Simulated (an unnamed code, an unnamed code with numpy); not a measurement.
# Calculated records

```xyz
8
Lattice="5.517 0.000 0.000 0.000 5.517 0.000 0.000 0.000 3.241" Properties=species:S:1:pos:R:3 pbc="T T T" subject="Band extrema and thermoelectric coefficients of ZnO" method="DFT PBEsol, scalar-relativistic, plane waves, PAW; PAW set soft_1" program="unnamed code and the unnamed code with numpy post-processing" settings_of_one_run="cutoff 600 eV, 4×4×8 k-mesh, fixed occupations, PAW set soft 1" cost="5 runs, 64 s in all on 4 threads of Arm Neoverse V2, shared host (the runs of this entry)" notes="Semilocal functionals usually give gaps that are too small, and light masses that are too light along with them." gap="0.701 eV, direct" valence_band_maximum="Γ" conduction_band_minimum="Γ" electron_masses_m="0.128, 0.164, 0.164" hole_masses_m="0.14, 2.43, 2.43" seebeck_coefficient_at_300_k_p_type_1e19_cm_minus3_x_y_z="376, 376, 311 µV/K"
Zn    1.004    1.004    1.620
Zn    4.513    4.513    1.620
Zn    3.762    1.755    0.000
Zn    1.755    3.762    0.000
O     4.514    1.003    1.620
O     1.003    4.514    1.620
O     3.762    3.762    0.000
O     1.755    1.755    0.000
```

[Launcher and loader lines and one remark on files are left out of these logs.]

[Logs are printed without paths, hosts, clocks, repeated set-up lines and the standing remarks that a program may print on its own settings, such as how far it seeks lower states.]

[Hosts, paths, dates, database ids (printed as entryN), source tags and the programs' standing remarks are cut or masked in the printed files.]
